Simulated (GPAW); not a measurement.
# Li2O (Fm-3m): the Li K absorption edge, part 2 of 2

How does the Li K edge of Li2O (Fm-3m) move when the bonds are compressed or stretched?

GPAW 26.7.0; X-ray absorption from dipole matrix elements to empty bands, plane-wave PAW LDA.

So far. Step 8 (Spectrum with FCH, Li atom 2): The scaled spectrum changes by 12 % r.m.s. The highest intensity below 16 eV goes from 5.0 eV (3.60) to 5.2 eV (3.72). Step 10 (Spectrum with FCH, Li atom 2): Against the first run the r.m.s. difference is 11 %. The highest intensity below 16 eV goes from 5.0 eV (3.60) to 4.8 eV (3.47).

### Step 12. Spectrum with FCH, Li atom 2

Changed against the first core-hole run: volume scale from 1 to 1.06.

File xas.py:

```python
import numpy as np
from ase import Atoms
from ase.parallel import parprint, paropen
from gpaw import GPAW, PW, FermiDirac, Mixer, MixerDif, setup_paths
from gpaw.test import gen
setup_paths.insert(0, '.')
gen('Li', name='fch1s', xcname='LDA', corehole=(1, 0, 1), write_xml=True)
from gpaw.mpi import world
world.barrier()

atoms = Atoms('O6Li12',
    cell=[[-2.35020756, -2.35020756, -4.70041511],
     [-2.35020756, -2.35020756, 4.70041511],
     [-2.35020756, 4.70041511, 2.35020756]],
    scaled_positions=[[0, 0, 0],
     [0.66666667, 0, 0.33333333],
     [0.5, 0.5, 0],
     [0.33333333, 0, 0.66666667],
     [0.16666667, 0.5, 0.33333333],
     [0.83333333, 0.5, 0.66666667],
     [0.875, 0.625, 0],
     [0.54166667, 0.625, 0.33333333],
     [0.375, 0.125, 0],
     [0.20833333, 0.625, 0.66666667],
     [0.04166667, 0.125, 0.33333333],
     [0.70833333, 0.125, 0.66666667],
     [0.625, 0.875, 0],
     [0.29166667, 0.875, 0.33333333],
     [0.125, 0.375, 0],
     [0.95833333, 0.875, 0.66666667],
     [0.79166667, 0.375, 0.33333333],
     [0.45833333, 0.375, 0.66666667]],
    pbc=True)
atoms.calc = calc = GPAW(legacy_gpaw=True, mode=PW(500, force_complex_dtype=True), xc='LDA', setups={6: 'fch1s'},
    kpts={'size': (4, 3, 4), 'gamma': True}, occupations=FermiDirac(0.02),
    charge=0, mixer=Mixer(0.1, 5, 50), maxiter=150,
    convergence={'density': 0.0001, 'eigenstates': 1e-6}, txt='scf.txt')
energy = atoms.get_potential_energy() + calc.get_reference_energy()
ef = calc.get_fermi_level()
out = dict(energy=energy, fermi=ef, forces=atoms.get_forces().tolist())
parprint(f'all-electron energy {energy:.4f} eV, Fermi level {ef:.4f} eV')
ev = np.array([[calc.get_eigenvalues(k, s) for k in range(len(calc.get_ibz_k_points()))] for s in range(calc.get_number_of_spins())])
out['homo'], out['lumo'], out['counts'] = ev[ev < ef].max(), ev[ev > ef].min(), sorted(set((ev < ef).sum((0, 2)).tolist()))
out['filled'] = (ev[:, 0] < ef).sum(1).tolist()

from ase.units import Ha
from gpaw.xas import dipole_matrix_elements
nb = int(calc.get_number_of_electrons() / 2) + 96
top, nb = nb, nb + 8 + nb // 12
nscf = calc.fixed_density(kpts={'size': (5, 5, 5), 'gamma': True}, nbands=nb,
    convergence={'bands': top, 'eigenstates': 5e-3}, maxiter=60, txt='nscf.txt')
cell = atoms.cell.array
ops = [cell.T @ U.T @ np.linalg.inv(cell.T) for U in nscf.wfs.kd.symmetry.op_scc]
filled = [24]  # bands filled in the ground state, by spin
E = np.arange(-6, 34, 0.1)
fwhm = np.interp(E, [4, 25], [0.9, 3.5])
Y, X, zero, highest = 0, 0, 1e9, 1e9
for spin in range(nscf.get_number_of_spins()):
    wfs = nscf.wfs
    mine = wfs.bd.get_slice()  # this rank's bands
    A = dipole_matrix_elements(wfs.setups[6])
    eps = np.zeros((wfs.kd.nibzkpts, nb))
    d = np.zeros((3, A.shape[1], wfs.kd.nibzkpts, nb), complex)
    for kpt in wfs.kpt_u:
        if kpt.s == spin and 6 in kpt.P_ani:
            eps[kpt.k, mine] = kpt.eps_n * Ha
            d[:, :, kpt.k, mine] = (kpt.weight * wfs.nspins / 2) ** 0.5 * np.inner(A, kpt.P_ani[6])
    world.sum(eps)
    world.sum(d)
    T = np.einsum('amkn,bmkn->abkn', d, d.conj()).real
    T = sum(np.einsum('ai,ijkn,bj->abkn', R, T, R) for R in ops) / len(ops)
    empty = np.ones_like(eps, bool) & (np.arange(nb) >= filled[spin])
    zero, highest = min(zero, eps[empty].min()), min(highest, eps[:, top - 1].min())
    lines = [(eps, T, empty)] if spin == 0 else lines + [(eps, T, empty)]
for eps, T, empty in lines:
    f = np.einsum('aakn->akn', T).reshape(3, -1)
    x = eps.ravel() - zero
    w = np.interp(x, E, fwhm) / 2.35482
    g = np.exp(-0.5 * ((E[:, None] - x) / w) ** 2) / (w * (2 * np.pi) ** 0.5)
    Y = Y + (f * empty.ravel()) @ g.T
    X = X + (f * ~empty.ravel()) @ g.T
out.update(E=E.round(2).tolist(), xas=Y.tolist(), xes=X.tolist(), zero=zero, valid=highest - zero, nk=len(eps), nb=nb)
for i in range(0, len(E), 10):
    parprint(f'{E[i]:7.2f}', *(f'{v:10.3e}' for v in Y[:, i]))
import json
with paropen('out.json', 'w') as f:
    json.dump(out, f)
```

The run is started by

```console
> OMP_NUM_THREADS=1 mpirun -n 4 gpaw python xas.py
```

The job ended after 2.5 min (4 MPI ranks of Arm Neoverse V1, shared host; peak memory 0.53 GiB; 10 min of CPU time).

```
E (eV)  first run  this run
  -2.0       0.00      0.00
  -1.0       0.00      0.00
   0.0       0.23      0.22
   1.0       1.33      1.45
   2.0       1.89      1.92
   3.0       0.57      0.55
   4.0       0.90      1.44
   5.0       3.60      3.26
   6.0       1.87      1.58
   7.0       1.01      0.94
   8.0       0.51      0.46
   9.0       0.35      0.30
  10.0       0.34      0.41
  11.0       0.58      0.71
  12.0       0.82      0.87
  13.0       0.81      0.74
  14.0       0.65      0.64
  15.0       0.66      0.81
  16.0       0.90      1.04
  17.0       1.05      1.00
  18.0       0.93      0.80
  19.0       0.72      0.60
  20.0       0.54      0.44
  21.0       0.41      0.33
  22.0       0.31      0.27
  23.0       0.26      0.26
  24.0       0.25      0.26
  25.0       0.26      0.25
  26.0       0.24      0.22
  27.0       0.22      0.21
  28.0       0.20      0.22
  29.0       0.21      0.23
  30.0       0.22      0.25
```

The scaled spectrum changes by 14 % r.m.s. A shift of -0.2 eV leaves 9 %. The highest intensity below 16 eV goes from 5.0 eV (3.60) to 4.8 eV (3.36).

The photon energy of the zero moves by -0.00 eV.

### Step 13. The volumes side by side

```
volume  nearest distance (Å)  shift of the zero (eV)  maximum 1 (eV above own zero)  maximum 2 (eV above own zero)  maximum 3 (eV above own zero)  maximum 4 (eV above own zero)
  0.94                 1.955                   -0.09                            1.9                            5.3                           13.1                           17.8
  0.97                 1.976                   -0.05                            1.8                            5.2                           12.7                           17.4
     1                 1.996                   +0.00                            1.7                            5.0                           12.4                           17.0
  1.03                 2.016                   +0.05                            1.7                            4.8                           12.1                           16.6
  1.06                 2.035                   -0.00                            1.7                            4.8                           12.0                           16.4
```

The curves, each shifted by its zero's change so that they share one photon-energy axis, counted from the zero at V × 1:

```
E (eV)  V × 0.94  V × 0.97  V × 1  V × 1.03  V × 1.06
  -2.0      0.00      0.00   0.00      0.00      0.00
  -1.0      0.00      0.00   0.00      0.00      0.00
   0.0      0.24      0.24   0.23      0.23      0.22
   1.0      1.19      1.26   1.33      1.39      1.45
   2.0      1.86      1.87   1.89      1.90      1.91
   3.0      0.62      0.60   0.57      0.56      0.55
   4.0      0.52      0.69   0.90      1.16      1.45
   5.0      3.59      3.66   3.60      3.44      3.25
   6.0      2.48      2.13   1.87      1.70      1.58
   7.0      1.04      1.03   1.01      0.98      0.94
   8.0      0.58      0.55   0.51      0.48      0.45
   9.0      0.42      0.39   0.35      0.32      0.30
  10.0      0.33      0.33   0.34      0.37      0.41
  11.0      0.45      0.51   0.58      0.65      0.72
  12.0      0.70      0.77   0.82      0.85      0.87
  13.0      0.83      0.83   0.81      0.77      0.74
  14.0      0.72      0.68   0.65      0.64      0.64
  15.0      0.61      0.62   0.66      0.73      0.81
  16.0      0.72      0.81   0.90      0.98      1.04
  17.0      0.97      1.03   1.05      1.04      1.00
  18.0      1.03      0.99   0.93      0.86      0.80
  19.0      0.87      0.79   0.72      0.66      0.60
  20.0      0.67      0.61   0.54      0.49      0.44
  21.0      0.51      0.46   0.41      0.37      0.33
  22.0      0.39      0.34   0.31      0.28      0.27
  23.0      0.30      0.27   0.26      0.25      0.26
  24.0      0.25      0.24   0.25      0.26      0.26
  25.0      0.24      0.25   0.26      0.25      0.25
  26.0      0.25      0.25   0.24      0.23      0.22
  27.0      0.24      0.23   0.22      0.21      0.21
  28.0      0.22      0.21   0.20      0.21      0.22
  29.0      0.20      0.20   0.21      0.22      0.23
```

### Step 14. Results

```
absorber and edge                               : Li K, atom 2 of the ground-state input (counted from 1)
surroundings                                    : 4 O at 2.00 Å (tetrahedral, site symmetry -43m)
highest intensity below 16 eV                   : 5.0 eV above the zero, height 3.60
photon energy of the zero, with the added terms : 55.2 eV (raw 58.5 eV; LDA puts this hole about 1 eV below PBE, itself good to a few eV)
```

What this shows: From V × 0.94 to V × 1.06 the nearest distance grows by 0.080 Å and the zero moves by +0.09 eV. Above their own zero, the maxima move from 1.9 to 1.7 eV, from 5.3 to 4.8 eV, from 13.1 to 12.0 eV and from 17.8 to 16.4 eV. The one highest in energy moves most, in the direction that the rule ΔE·R² ≈ constant for scattering resonances gives. The Li K edge of atom 2, with 4 O at 2.00 Å (tetrahedral, site symmetry -43m), has its highest intensity of the first 16 eV at 5.0 eV above the zero, near 60 eV in photon energy (LDA puts this hole about 1 eV below PBE, itself good to a few eV), 3.6 times the mean level of the first 20 eV (Gaussian full width 0.9 eV up to 4 eV, rising linearly to 3.5 eV at 25 eV). The holes are only 5.6 Å apart, so the shape is probably not converged with cell size; no larger cell was run here. The mesh is coarse (0.27 Å⁻¹ between points), so small maxima may be mesh ripples. The structure is a published determination, not relaxed.

[Logs are printed without paths, hosts, clocks, repeated set-up lines and the standing remarks that a program may print on its own settings, such as how far it seeks lower states.]

[Hosts, paths, dates, database ids (printed as entryN), source tags and the programs' standing remarks are cut or masked in the printed files.]

[Lists of maxima count a maximum above −3 eV only where it reaches 4 % of the highest in the window and stands out from its surroundings by 2 % of it (1.5 % where it reaches 55 %); shoulders and weaker maxima are passed over, and of the rest the first, up to two pre-edge ones and the few strongest are named.]
